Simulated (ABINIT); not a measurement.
# CuI (Marshite): a self-consistent loop beyond G0W0, cycle by cycle, part 4 of 4

How far does self-consistency move the gap of CuI (Marshite)?

ABINIT 10.8.3; PBE and many-body steps on it, plane waves. Known limits of the many-body steps: not at the basis limit; d shell near the gap, gap tends to lie low; no spin-orbit coupling.

So far. Step 20 (QSGW, cycle 6): Against the cycle before, the gap moves by −0.024 eV.

The database entry behind the starting cell differs from later determinations by our own check (about 0.15 % long (mineral sample)), so it need not match the best structure at ambient conditions.

In doubt: a PseudoDojo file used here is known to give poor structures and forces, which bears on pressures, cells, forces and phonons.

## Step 23: QSGW, cycle 7

This step: QSGW on PBE, plane waves, norm-conserving pseudopotentials.

Contents of run.abi:

```
acell 3*1.0 Angstrom
rprim 
  0.000000000000 3.031500000000 3.031500000000
  3.031500000000 -0.000000000000 3.031500000000
  3.031500000000 3.031500000000 0.000000000000
ntypat 2
znucl 29 53
natom 2
typat 1 2
xred 
  0.250000000000 0.250000000000 0.250000000000
  0.000000000000 0.000000000000 0.000000000000
pp_dirpath "pseudos"
pseudos "Cu.upf, I.upf"
ecut 42
ngkpt 4 4 4
nshiftk 1
shiftk 0 0 0
kptopt 1
chksymbreak 0
istwfk *1
occopt 1
irdwfk 1
optdriver 4
nband 139
gwcalctyp 28
ecutsigx 42
symsigma 0
nkptgw 8
kptgw 
  0.0000000000 0.0000000000 0.0000000000
  0.2500000000 0.0000000000 0.0000000000
  0.5000000000 0.0000000000 0.0000000000
  0.2500000000 0.2500000000 0.0000000000
  0.5000000000 0.2500000000 0.0000000000
  -0.2500000000 0.2500000000 0.0000000000
  0.5000000000 0.5000000000 0.0000000000
  -0.2500000000 0.5000000000 0.2500000000
bdgw 
  6 23
  6 23
  6 23
  6 23
  6 23
  6 23
  6 23
  6 23
ecuteps 6
irdscr 1
ppmodel 1
irdqps 1
rhoqpmix 0.3
indata_prefix "in"
outdata_prefix "out"
tmpdata_prefix "tmp"
```

Launch:

```bash
OMP_NUM_THREADS=1 mpirun -n 4 abinit run.abi > log
```

Output:

```text
.Version 10.8.3 of ABINIT. v10.8.2 released Aug 2026.

 Symmetries : space group F-4 3 m (#216); Bravais cF (face-center cubic)
[... echo of the input left out ...]
== DATASET  1 ==================================================================
-   mpi_nproc: 4, omp_nthreads: 1 (-1 if OMP is not activated)

--- !DatasetInfo
iteration_state: {dtset: 1, }
dimensions: {natom: 2, nkpt: 8, mband: 139, nsppol: 1, nspinor: 1, nspden: 1, mpw: 4916, }
cutoff_energies: {ecut:  42.0, pawecutdg:  -1.0, }
[...]
.  kptgw no:  3; Maximum DeltaE = (  -0.010  -0.005) for band index:  4
[...]
.  kptgw no:  7; Maximum DeltaE = (  -0.005   0.000) for band index:  5
.  kptgw no:  8; Maximum DeltaE = (  -0.001   0.003) for band index:  5

== END DATASET(S) ==============================================================
================================================================================

 -outvars: echo values of variables after computation  --------
           etotal      0.0000000000E+00
            nband         139
             nkpt           8
          spgroup         216
 [... the other variables as echoed above ...]

 Calculation completed.
```

The job ended after 7.4 min (4 MPI ranks of Arm Neoverse V1, shared host; peak memory 1.9 GiB; 29 min of CPU time).

This step gave:

```yaml
quasiparticle_gap_on_the_mesh: 2.397 eV
gap_of_the_density_functional_on_the_mesh: 1.093 eV
k_of_the_valence_top: 0, 0, 0
k_of_the_conduction_bottom: 0, 0, 0
least_direct_quasiparticle_gap_on_the_computed_points: 2.397 eV
```

Against the cycle before, the gap moves by −0.026 eV.

## Step 24: Screening, 4×4×4 mesh, 139 bands, screening to 163.3 eV

This step: RPA screening on PBE, plane waves, norm-conserving pseudopotentials.

Contents of run.abi:

```
acell 3*1.0 Angstrom
rprim 
  0.000000000000 3.031500000000 3.031500000000
  3.031500000000 -0.000000000000 3.031500000000
  3.031500000000 3.031500000000 0.000000000000
ntypat 2
znucl 29 53
natom 2
typat 1 2
xred 
  0.250000000000 0.250000000000 0.250000000000
  0.000000000000 0.000000000000 0.000000000000
pp_dirpath "pseudos"
pseudos "Cu.upf, I.upf"
ecut 42
ngkpt 4 4 4
nshiftk 1
shiftk 0 0 0
kptopt 1
chksymbreak 0
istwfk *1
occopt 1
irdwfk 1
optdriver 3
nband 139
ecuteps 6
inclvkb 2
awtr 1
symchi 1
gwcalctyp 28
mbpt_sciss 1.496 eV
nqptdm 1
qptdm 
  0 0 0
indata_prefix "in"
outdata_prefix "out"
tmpdata_prefix "tmp"
```

Output:

```text
.Version 10.8.3 of ABINIT. v10.8.2 released Aug 2026.

 Symmetries : space group F-4 3 m (#216); Bravais cF (face-center cubic)
[... echo of the input left out ...]
== DATASET  1 ==================================================================
-   mpi_nproc: 4, omp_nthreads: 1 (-1 if OMP is not activated)

--- !DatasetInfo
iteration_state: {dtset: 1, }
dimensions: {natom: 2, nkpt: 8, mband: 139, nsppol: 1, nspinor: 1, nspden: 1, mpw: 4916, }
cutoff_energies: {ecut:  42.0, pawecutdg:  -1.0, }
[...]
[... chi0 elements left out ...]
 For q-point:  0.000010 0.000020 0.000030
  dielectric constant =   6.8904
  dielectric constant without local fields =   7.4011

  Average fulfillment of the sum rule on Im[epsilon] for q-point    1 :     58.34  [%]
[... wings left out ...]
== END DATASET(S) ==============================================================
================================================================================

 -outvars: echo values of variables after computation  --------
           etotal      0.0000000000E+00
            nband         139
             nkpt           8
          spgroup         216
 [... the other variables as echoed above ...]

 Calculation completed.
```

Elapsed: 9.8 s, on 4 MPI ranks; peak memory 1.2 GiB; 39 s of CPU time.

This step gave:

| Quantity | Value |
| --- | --- |
| ε∞ with local fields, on this mesh, along the program's q direction | 6.890 |
| the same without local fields | 7.401 |
| plasma frequency | 25.37 eV |
| plane waves in the screening matrix | 259 |

This screening uses the functional's bands under a rigid shift, the mean opening of the cycle before.

## Step 25: Screening, 4×4×4 mesh, 139 bands, screening to 163.3 eV

This step: RPA screening on PBE from quasiparticle energies and orbitals, plane waves, norm-conserving pseudopotentials.

Changes to run.abi since step 24:

```diff
@@ -29,7 +29,13 @@
 symchi 1
+irdqps 1
 gwcalctyp 28
-mbpt_sciss 1.496 eV
-nqptdm 1
+nqptdm 7
 qptdm 
-  0 0 0
+  0.2500000000 0.0000000000 0.0000000000
+  0.5000000000 0.0000000000 0.0000000000
+  0.2500000000 0.2500000000 0.0000000000
+  0.5000000000 0.2500000000 0.0000000000
+  -0.2500000000 0.2500000000 0.0000000000
+  0.5000000000 0.5000000000 0.0000000000
+  -0.2500000000 0.5000000000 0.2500000000
 indata_prefix "in"
```

Contents of mrgscr.stdin:

```
2
merged
q0_SCR
out_SCR
1
```

Launch:

```bash
OMP_NUM_THREADS=1 mpirun -n 4 abinit run.abi > log; mrgscr < mrgscr.stdin
```

Output:

```text
.Version 10.8.3 of ABINIT. v10.8.2 released Aug 2026.

 Symmetries : space group F-4 3 m (#216); Bravais cF (face-center cubic)
[... echo of the input left out ...]
== DATASET  1 ==================================================================
-   mpi_nproc: 4, omp_nthreads: 1 (-1 if OMP is not activated)

--- !DatasetInfo
iteration_state: {dtset: 1, }
dimensions: {natom: 2, nkpt: 8, mband: 139, nsppol: 1, nspinor: 1, nspden: 1, mpw: 4916, }
cutoff_energies: {ecut:  42.0, pawecutdg:  -1.0, }
[...]
q-point number  1        q = ( 0.250000, 0.000000, 0.000000) [r.l.u.]
--------------------------------------------------------------------------------
[... chi0 elements left out ...]
  Average fulfillment of the sum rule on Im[epsilon] for q-point    2 :     69.90  [%]

--------------------------------------------------------------------------------
  q-point number  2        q = ( 0.500000, 0.000000, 0.000000) [r.l.u.]
--------------------------------------------------------------------------------
[... chi0 elements left out ...]
  Average fulfillment of the sum rule on Im[epsilon] for q-point    3 :     64.58  [%]

 [... 5 further q-points ...]
```

Run time: 40 s. Hardware: 4 MPI ranks; peak memory 1.1 GiB; 2.6 min of CPU time.

This step gave:

| Property | Result |
| --- | --- |
| plasma frequency | 25.37 eV |
| plane waves in the screening matrix | 259 |

This screening reads the quasiparticle levels of the cycle before.

## Step 26: QSGW, cycle 8

This step: QSGW on PBE, plane waves, norm-conserving pseudopotentials.

Changes to run.abi since step 25:

```diff
@@ -23,12 +23,10 @@
 irdwfk 1
-optdriver 3
+optdriver 4
 nband 139
-ecuteps 6
-inclvkb 2
-awtr 1
-symchi 1
-irdqps 1
 gwcalctyp 28
-nqptdm 7
-qptdm 
+ecutsigx 42
+symsigma 0
+nkptgw 8
+kptgw 
+  0.0000000000 0.0000000000 0.0000000000
   0.2500000000 0.0000000000 0.0000000000
@@ -40,2 +38,16 @@
   -0.2500000000 0.5000000000 0.2500000000
+bdgw 
+  6 23
+  6 23
+  6 23
+  6 23
+  6 23
+  6 23
+  6 23
+  6 23
+ecuteps 6
+irdscr 1
+ppmodel 1
+irdqps 1
+rhoqpmix 0.3
 indata_prefix "in"
```

Launch:

```bash
OMP_NUM_THREADS=1 mpirun -n 4 abinit run.abi > log
```

Output:

```text
.Version 10.8.3 of ABINIT. v10.8.2 released Aug 2026.

 Symmetries : space group F-4 3 m (#216); Bravais cF (face-center cubic)
[... echo of the input left out ...]
== DATASET  1 ==================================================================
-   mpi_nproc: 4, omp_nthreads: 1 (-1 if OMP is not activated)

--- !DatasetInfo
iteration_state: {dtset: 1, }
dimensions: {natom: 2, nkpt: 8, mband: 139, nsppol: 1, nspinor: 1, nspden: 1, mpw: 4916, }
cutoff_energies: {ecut:  42.0, pawecutdg:  -1.0, }
[...]
.  kptgw no:  3; Maximum DeltaE = (  -0.009  -0.001) for band index:  3
[...]
.  kptgw no:  7; Maximum DeltaE = (   0.004   0.000) for band index: 13
.  kptgw no:  8; Maximum DeltaE = (  -0.008  -0.000) for band index: 18

== END DATASET(S) ==============================================================
================================================================================

 -outvars: echo values of variables after computation  --------
           etotal      0.0000000000E+00
            nband         139
             nkpt           8
          spgroup         216
 [... the other variables as echoed above ...]

 Calculation completed.
```

Run time: 7.3 min. Hardware: 4 MPI ranks; peak memory 1.9 GiB.

This step gave:

```
quasiparticle gap on the mesh                         : 2.385 eV
gap of the density functional on the mesh             : 1.093 eV
k of the valence top                                  : 0, 0, 0
k of the conduction bottom                            : 0, 0, 0
least direct quasiparticle gap on the computed points : 2.385 eV
```

Against the cycle before, the gap moves by −0.012 eV.

## Step 27: The runs together

Times are wall times on 4 MPI ranks of Arm Neoverse V1, shared host, good to a factor of about two. A run's time includes the screening step that it read.

| run | mesh | bands | screening cutoff (eV) | DFT gap (eV) | gap on the mesh (eV) | direct (eV) | ε∞ used | time |
| --- | --- | --- | --- | --- | --- | --- | --- | --- |
| G0W0 | 4×4×4 | 139 | 163.3 | 1.093 | 1.598 | 1.598 | 10.23 | 56 s |
| QSGW, cycle 1 | 4×4×4 | 139 | 163.3 | 1.093 | 1.719 | 1.719 | 10.23 | 8.1 min |
| QSGW, cycle 2 | 4×4×4 | 139 | 163.3 | 1.093 | 1.992 | 1.992 | 8.05 | 8.2 min |
| QSGW, cycle 3 | 4×4×4 | 139 | 163.3 | 1.093 | 2.280 | 2.280 | 7.47 | 8.2 min |
| QSGW, cycle 4 | 4×4×4 | 139 | 163.3 | 1.093 | 2.423 | 2.423 | 7.02 | 8.2 min |
| QSGW, cycle 5 | 4×4×4 | 139 | 163.3 | 1.093 | 2.447 | 2.447 | 6.83 | 8.2 min |
| QSGW, cycle 6 | 4×4×4 | 139 | 163.3 | 1.093 | 2.423 | 2.423 | 6.82 | 8.2 min |
| QSGW, cycle 7 | 4×4×4 | 139 | 163.3 | 1.093 | 2.397 | 2.397 | 6.86 | 8.2 min |
| QSGW, cycle 8 | 4×4×4 | 139 | 163.3 | 1.093 | 2.385 | 2.385 | 6.89 | 8.1 min |

## Step 28: Summary of results

```
G0W0          : 1.598 eV
QSGW, cycle 1 : 1.719 eV
QSGW, cycle 2 : 1.992 eV
QSGW, cycle 3 : 2.280 eV
QSGW, cycle 4 : 2.423 eV
QSGW, cycle 5 : 2.447 eV
QSGW, cycle 6 : 2.423 eV
QSGW, cycle 7 : 2.397 eV
QSGW, cycle 8 : 2.385 eV
known limits  : not at the basis limit; d shell near the gap, gap tends to lie low; no spin-orbit coupling
```

**Reading.** Only the bands that the input lists are updated; the others, empty or deep, keep the functional's energies or take a rigid shift. QSGW ends at 2.38 eV, +0.79 eV from G0W0, after 8 cycles that took 65 min beside the first screening; the last moved the gap by 0.012 eV. Bands and cutoff are finite, so the gap is not at the basis limit. The miss can reach some tenths of an eV and take either sign; the mesh is an error of its own. In the updated screening the q = 0 part is built from Kohn-Sham bands under a rigid shift, the other q from the quasiparticle levels. A d shell, filled or nearly so, lies near the gap. One-shot GW converges very slowly in bands there, not always from below, and on a semilocal start the gap tends to come out low; starts rich in exact exchange can overshoot instead. The many-body steps are scalar-relativistic: spin-orbit coupling is not in them.

[Paths, hosts, dates, memory and timing lines, banners, echoed tables and standing remarks are left out of the program output.]

[Logs are printed without paths, hosts, clocks, repeated set-up lines and the standing remarks that a program may print on its own settings, such as how far it seeks lower states.]

[Runs of the session that timed out or met a known fault of the program may be left out.]

[Hosts, paths, dates, database ids (printed as entryN), source tags and the programs' standing remarks are cut or masked in the printed files.]

[G0W0 gaps are taken among the corrected bands and points alone; a level outside them can change the order at an edge.]

[Where the unnamed code stands beside ABINIT at settings called matched, ABINIT's density can come from a denser mesh and the files from another edition; pairs whose starting gaps differed by over 0.03 eV were left out, so agreement reads better than it is.]
